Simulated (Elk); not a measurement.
# K2NiF4: moments or none

Wanted: the moments of K2NiF4 and the energy gained by spin polarisation.

Method: PBE with U = 6.00 eV on Ni d; all-electron APW+lo, Dirac cores, scalar-relativistic bands, in Elk 11.2.3 (patched build).

### Step 1. The structure

It takes space group I4/mmm (No. 139, tetragonal). The conventional cell has a = 4.006 Å, b = 4.006 Å, c = 13.076 Å, α = 90.00°, β = 90.00°, γ = 90.00°. Nearest to K lie 9 F at 2.63 to 2.83 Å. Nearest to Ni lie 6 F at 1.97 to 2.00 Å. Nearest to F lie 1 Ni at 1.97 Å and 5 K at 2.63 to 2.83 Å. Nearest to F lie 2 Ni at 2.00 Å and 4 K at 2.79 Å. Farther neighbours and most contacts between anions are not listed.

### Step 2. Start 1: ferro +

The parallel start comes first: it fits the smallest cell, keeps the most symmetry and shows whether parallel moments form. A Hubbard U of customary size acts on the open shell; it was not fitted to this crystal.

Moments are seeded by fields in the spheres (the last three columns under atoms), set against the wanted direction and reduced each loop.

Contents of elk.in:

```
tasks
  0

xctype
  20

rgkmax
  7.0

nempty
  8

swidth
  0.001837

reducebf
  0.6

epsengy
  1e-05

maxscl
  100

lmaxi
  3

lmaxo
  10

lmaxapw
  10

spinpol
  .true.

sppath
  './'

avec
  -3.78512142763 3.78512142763 12.35502940280
  3.78512142763 -3.78512142763 12.35502940280
  3.78512142763 3.78512142763 -12.35502940280

atoms
  3
  'K.in'
  2
  0.3520000000 0.3520000000 0.0000000000   0.000000 0.000000 0.000000
  0.6480000000 0.6480000000 0.0000000000   0.000000 0.000000 0.000000
  'Ni.in'
  1
  0.0000000000 0.0000000000 0.0000000000   0.000000 0.000000 -0.200000
  'F.in'
  4
  0.1510000000 0.1510000000 0.0000000000   0.000000 0.000000 0.000000
  0.8490000000 0.8490000000 0.0000000000   0.000000 0.000000 0.000000
  0.0000000000 0.5000000000 0.5000000000   0.000000 0.000000 0.000000
  0.5000000000 0.0000000000 0.5000000000   0.000000 0.000000 0.000000

ngridk
  8 8 8

dft+u
  1 1
  2 2 0.220496 0.000000
```

The run is started by

```bash
> OMP_NUM_THREADS=4 elk
```

Numbers of over 12 decimals in the logs are rounded to 6 here.

The log of the run:

```text
Warning(init1): few empty states an atom for a second variation :    8.000000000
 they are its basis, with spin, DFT+U, afieldc (12 by default), in Hartree-Fock and RDMFT; 30 and more for pressures
Warning(gndstate): core states of species 2 leak from the muffin-tin :   0.2169640839E-02

--- INFO.OUT ---
┌─────────────────────────┐
│ Elk code version 11.2.3 │
└─────────────────────────┘

All units are atomic (Hartree, Bohr, etc.)

┌─────────────────────────────────────────────────┐
│ Ground-state run starting from atomic densities │
└─────────────────────────────────────────────────┘

Lattice vectors :
  -3.785121428       3.785121428       12.35502940
   3.785121428      -3.785121428       12.35502940
   3.785121428       3.785121428      -12.35502940

Reciprocal lattice vectors :
  0.2805485797E-16  0.8299846421      0.2542764207
  0.8299846421      0.2805485797E-16  0.2542764207
  0.8299846421      0.8299846421      0.7075929269E-17

Unit cell volume      :    708.0491525
Brillouin zone volume :   0.3503290874

Muffin-tin inner radius fraction :   0.1000000000E-01

Nuclei treated as point charges

Species : 1 (K)
 parameters loaded from : K.in
 name : potassium
 nuclear charge    :   -19.00000000
 electronic charge :    19.00000000
 atomic mass :    71271.84090
 muffin-tin radius :    2.400000000
 number of radial points in muffin-tin :    993
 inner part over the whole radius :   0.9891652203E-02
 number on inner part of muffin-tin    :    697
 approximate nuclear radius :   0.6514746337E-04
 number of mesh points to nuclear radius :    319
 atomic positions (lattice), magnetic fields (Cartesian) :
  1 :   0.35200000  0.35200000  0.00000000    0.00000000  0.00000000  0.00000000
  2 :  -0.35200000 -0.35200000  0.00000000    0.00000000  0.00000000  0.00000000

Species : 2 (Ni)
 parameters loaded from : Ni.in
 name : nickel
 nuclear charge    :   -28.00000000
 electronic charge :    28.00000000
 atomic mass :    106991.5231
 muffin-tin radius :    2.007937571
 number of radial points in muffin-tin :    993
 inner part over the whole radius :   0.9845943218E-02
 number on inner part of muffin-tin    :    697
 approximate nuclear radius :   0.7325707712E-04
 number of mesh points to nuclear radius :    338
 atomic positions (lattice), magnetic fields (Cartesian) :
  1 :   0.00000000  0.00000000  0.00000000    0.00000000  0.00000000 -0.20000000

Species : 3 (F)
 parameters loaded from : F.in
 name : fluorine
 nuclear charge    :   -9.000000000
 electronic charge :    9.000000000
 atomic mass :    34631.97045
 muffin-tin radius :    1.673281309
 number of radial points in muffin-tin :    593
 inner part over the whole radius :   0.9756544123E-02
 number on inner part of muffin-tin    :    407
 approximate nuclear radius :   0.5278478738E-04
 number of mesh points to nuclear radius :    177
 atomic positions (lattice), magnetic fields (Cartesian) :
  1 :   0.15100000  0.15100000  0.00000000    0.00000000  0.00000000  0.00000000
  2 :  -0.15100000 -0.15100000  0.00000000    0.00000000  0.00000000  0.00000000
  3 :   0.00000000  0.50000000  0.50000000    0.00000000  0.00000000  0.00000000
  4 :   0.50000000  0.00000000  0.50000000    0.00000000  0.00000000  0.00000000

Total number of atoms per unit cell :    7
Total muffin-tin volume :    228.2200022
 ratio of muffin-tin to unit cell volume :   0.3223222589

Spin treatment :
 spin-polarised
 global magnetic field (Cartesian) :    0.000000000       0.000000000       0.000000000
 collinear magnetisation in z-direction

Number of Bravais lattice symmetries :   16
Number of crystal symmetries         :   16
Crystal has inversion symmetry
Real symmetric eigensolver will be used

k-point grid :      8     8     8
k-point offset :    0.000000000       0.000000000       0.000000000
k-point set is reduced with full crystal symmetry group
Total number of k-points :       59

Muffin-tin radius times maximum |G+k| :    7.000000000
 using average radius
Maximum |G+k| for APW functions       :    3.629343904
Maximum (1/2)|G+k|²                   :    6.586068588
Maximum |G| for potential and density :    12.00000000
Constant for pseudocharge density :    7
 order of it for each species :   14  14  14
 order of it for pair densities of each species (exact exchange by exxq0 0: 18) :   14  11   6
Radial integration step length :    1

G-vector grid sizes :     54    54    54
Number of G-vectors :    20723

Maximum angular momentum used for
 APW functions            :   10
 outer part of muffin-tin :   10
 inner part of muffin-tin :    3

Total nuclear charge    :   -102.0000000
Total core charge       :    40.00000000
Total valence charge    :    62.00000000
Total excess charge     :    0.000000000
Total electronic charge :    102.0000000

Effective Wigner radius, rₛ :    1.183381772

Number of empty states         :     56
Total number of valence states :    176
Total number of core states    :     40

Third-order local-orbitals added for an l without core states : T
Total number of local-orbitals :     82

Exchange-correlation functional :     20     0     0
 Perdew-Burke-Ernzerhof, Phys. Rev. Lett. 77, 3865 (1996)
 gradient requirement :    1
 generalised gradient approximation (GGA)

DFT+U calculation
 fully localised limit (FLL)
 see Phys. Rev. B 52, R5467 (1995)
 species : 2 (Ni), l = 2, U =   0.22049600, J =   0.00000000

Smearing type :    3
 Fermi-Dirac
Smearing width :   0.1837000000E-02
Effective electronic temperature (K) :    580.0787206

Mixing type :    3
 Broyden mixing, J. Phys. A: Math. Gen. 17, L317 (1984)

Kohn-Sham potential initialised from atomic data

┌──────────────────────────────┐
│ Self-consistent loop started │
└──────────────────────────────┘

┌─────────────────┐
│ Loop number : 1 │
└─────────────────┘

Energies :
 Fermi                       :    -0.10678824083895E-01
 sum of occupied eigenvalues :     -1785.6379895565
 electron kinetic            :      3161.5074351242
 core electron kinetic       :      2827.6440139272
 Coulomb                     :     -6114.3773063196
 Coulomb potential           :     -4708.0928162155
 nuclear-nuclear             :     -459.28681841095
 electron-nuclear            :     -6615.3194855762
 Hartree                     :      960.22899766749
 Madelung                    :     -3760.3308982119
 xc potential                :     -238.93937850685
 xc effective B-field        :    -0.114074
 external B-field            :      0.000000
 exchange                    :     -168.85705723861
 correlation                 :     -4.082552
 DFT+U                       :     0.758517
 electron entropic           :    -0.80899980993914E-03
 total energy                :     -3125.0517724897
[...]
xc effective B-field        :    -0.130806
 external B-field            :      0.000000
 exchange                    :     -168.96127456499
 correlation                 :     -4.081595
 DFT+U                       :     0.788110
 electron entropic           :    -0.41471695464341E-11
 total energy                :     -3129.2128481405
 (external B-field energy excluded from total)

Density of states at Fermi energy :   0.5444682572E-07
 (states/Hartree/unit cell)

Estimated indirect band gap :   0.1344328530
 from k-point 45 to k-point 59
Estimated direct band gap   :   0.1526585563
 at k-point 34

Charges :
 core                        :    40.00000000
 valence                     :    62.00000000
 interstitial                :    6.417217956
 muffin-tins (core leakage)
  species : 1 (K)
   atom 1                    :    17.53806593     ( -0.1021770313E-06)
   atom 2                    :    17.53806593     ( -0.1021770313E-06)
  species : 2 (Ni)
   atom 1                    :    25.99907107     (  0.2153542597E-02)
  species : 3 (F)
   atom 1                    :    8.645235992     ( -0.2787179203E-06)
   atom 2                    :    8.645235992     ( -0.2787179203E-06)
   atom 3                    :    8.608553566     ( -0.2787100040E-06)
   atom 4                    :    8.608553566     ( -0.2787100040E-06)
 total in muffin-tins        :    95.58278204
 total calculated charge     :    101.9978520
 total charge                :    102.0000000
 error                       :   0.2148039970E-02

Moments :
 interstitial                :   0.1039647159E-01
 muffin-tins
  species : 1 (K)
   atom 1                    :   0.3040454620E-03
   atom 2                    :   0.3040454620E-03
  species : 2 (Ni)
   atom 1                    :    1.888901985
  species : 3 (F)
   atom 1                    :   0.1827380422E-01
   atom 2                    :   0.1827380422E-01
   atom 3                    :   0.3177338579E-01
   atom 4                    :   0.3177338579E-01
 total in muffin-tins        :    1.989604456
 total moment                :    2.000000927

RMS change in Kohn-Sham potential (target) :    1.813337401     (  0.1000000000E-05)
Absolute change in total energy (target)   :    4.161075651     (  0.1000000000E-04)

[... loops 3 to 18 left out ...]

┌──────────────────┐
│ Loop number : 19 │
└──────────────────┘

Energies :
 Fermi                       :     0.69588648258778E-01
 sum of occupied eigenvalues :     -1772.8121451987
 electron kinetic            :      3156.6782599736
 core electron kinetic       :      2827.0416121715
 Coulomb                     :     -6109.9758329264
 Coulomb potential           :     -4706.4459259592
 nuclear-nuclear             :     -459.28681841095
 electron-nuclear            :     -6607.9819200958
 Hartree                     :      957.29290558041
 Madelung                    :     -3756.7528699468
 xc potential                :     -222.92124593761
 xc effective B-field        :    -0.123233
 external B-field            :      0.000000
 exchange                    :     -168.23823708209
 correlation                 :     -4.080820
 DFT+U                       :     0.793185
 electron entropic           :    -0.38397459964558E-11
 total energy                :     -3124.8234459468
 (external B-field energy excluded from total)

Density of states at Fermi energy :   0.5444169022E-07
 (states/Hartree/unit cell)

Estimated indirect band gap :   0.1717629266
 from k-point 31 to k-point 59
Estimated direct band gap   :   0.1864266301
 at k-point 5

Charges :
 core                        :    40.00000000
 valence                     :    62.00000000
 interstitial                :    6.950532155
 muffin-tins (core leakage)
  species : 1 (K)
   atom 1                    :    17.61574739     ( -0.1014880660E-06)
   atom 2                    :    17.61574739     ( -0.1014880660E-06)
  species : 2 (Ni)
   atom 1                    :    26.10482364     (  0.2169640987E-02)
  species : 3 (F)
   atom 1                    :    8.414780251     ( -0.2786361901E-06)
   atom 2                    :    8.414780251     ( -0.2786361901E-06)
   atom 3                    :    8.441794460     ( -0.2786264717E-06)
   atom 4                    :    8.441794460     ( -0.2786264717E-06)
 total in muffin-tins        :    95.04946785
 total calculated charge     :    101.9978351
 total charge                :    102.0000000
 error                       :   0.2164865219E-02

Moments :
 interstitial                :   0.3467569092E-01
 muffin-tins
  species : 1 (K)
   atom 1                    :   0.4055254770E-03
   atom 2                    :   0.4055254770E-03
  species : 2 (Ni)
   atom 1                    :    1.813749512
  species : 3 (F)
   atom 1                    :   0.2878669998E-01
   atom 2                    :   0.2878669998E-01
   atom 3                    :   0.4659575599E-01
   atom 4                    :   0.4659575599E-01
 total in muffin-tins        :    1.965325475
 total moment                :    2.000001165

RMS change in Kohn-Sham potential (target) :   0.2999282545E-06 (  0.1000000000E-05)
Absolute change in total energy (target)   :   0.5197314749E-05 (  0.1000000000E-04)

Convergence targets achieved

┌──────────────────┐
│ Loop number : 20 │
└──────────────────┘

Energies :
 Fermi                       :     0.69588882853288E-01
 sum of occupied eigenvalues :     -1772.8121451460
 electron kinetic            :      3156.6782589964
 core electron kinetic       :      2827.0416085597
 Coulomb                     :     -6109.9758359052
 Coulomb potential           :     -4706.4459239064
 nuclear-nuclear             :     -459.28681841095
 electron-nuclear            :     -6607.9819281227
 Hartree                     :      957.29291062841
 Madelung                    :     -3756.7528739520
 xc potential                :     -222.92124734565
 xc effective B-field        :    -0.123233
 external B-field            :      0.000000
 exchange                    :     -168.23823738126
 correlation                 :     -4.080820
 DFT+U                       :     0.793185
 electron entropic           :    -0.38397189027924E-11
 total energy                :     -3124.8234501823
 (external B-field energy excluded from total)

Density of states at Fermi energy :   0.5444136223E-07
 (states/Hartree/unit cell)

Estimated indirect band gap :   0.1717624041
 from k-point 31 to k-point 59
Estimated direct band gap   :   0.1864263240
 at k-point 5

Charges :
 core                        :    40.00000000
 valence                     :    62.00000000
 interstitial                :    6.950532023
 muffin-tins (core leakage)
  species : 1 (K)
   atom 1                    :    17.61574740     ( -0.1014892224E-06)
   atom 2                    :    17.61574740     ( -0.1014892224E-06)
  species : 2 (Ni)
   atom 1                    :    26.10482387     (  0.2169640839E-02)
  species : 3 (F)
   atom 1                    :    8.414780312     ( -0.2786356998E-06)
   atom 2                    :    8.414780312     ( -0.2786356998E-06)
   atom 3                    :    8.441794338     ( -0.2786268398E-06)
   atom 4                    :    8.441794338     ( -0.2786268398E-06)
 total in muffin-tins        :    95.04946798
 total calculated charge     :    101.9978351
 total charge                :    102.0000000
 error                       :   0.2164865070E-02

Moments :
 interstitial                :   0.3467532476E-01
 muffin-tins
  species : 1 (K)
   atom 1                    :   0.4055041737E-03
   atom 2                    :   0.4055041737E-03
  species : 2 (Ni)
   atom 1                    :    1.813749401
  species : 3 (F)
   atom 1                    :   0.2878686115E-01
   atom 2                    :   0.2878686115E-01
   atom 3                    :   0.4659585476E-01
   atom 4                    :   0.4659585476E-01
 total in muffin-tins        :    1.965325841
 total moment                :    2.000001165

┌──────────────────────────────┐
│ Self-consistent loop stopped │
└──────────────────────────────┘

Warning : core states of species 2 leak from the muffin-tin :   0.2169640839E-02

Wrote STATE.OUT
```

Elapsed: 27 min, on 4 threads of Arm Neoverse V1, shared host; peak memory 0.87 GiB.

Spin moment in the muffin-tin sphere by atom:

| atom | spin moment in the muffin-tin sphere (μB) |
| --- | --- |
| K1 | 0.00 |
| K2 | 0.00 |
| Ni3 | 1.81 |
| F4 | 0.03 |
| F5 | 0.03 |
| F6 | 0.05 |
| F7 | 0.05 |

Read from the output:

```
density of states at the Fermi level : 2.00e-9 states/eV/cell
moment between the spheres           : 0.03467 μB
magnetization                        : 2.000 μB
final state                          : ferromagnetic
```

After 20 cycles the largest moment stands at 1.81 μB.

(Continued in part 2 of 2.)

[Logs and program files are shortened in this print: banners, set-up blocks, solver, clock and traceback lines can be left out without a mark of their own.]

[Logs are printed without paths, hosts, clocks, repeated set-up lines and the standing remarks that a program may print on its own settings, such as how far it seeks lower states.]

[Hosts, paths, dates, database ids (printed as entryN), source tags and the programs' standing remarks are cut or masked in the printed files.]

[Where a cell is said to come from a database of computed structures, the database is the Materials Project.]
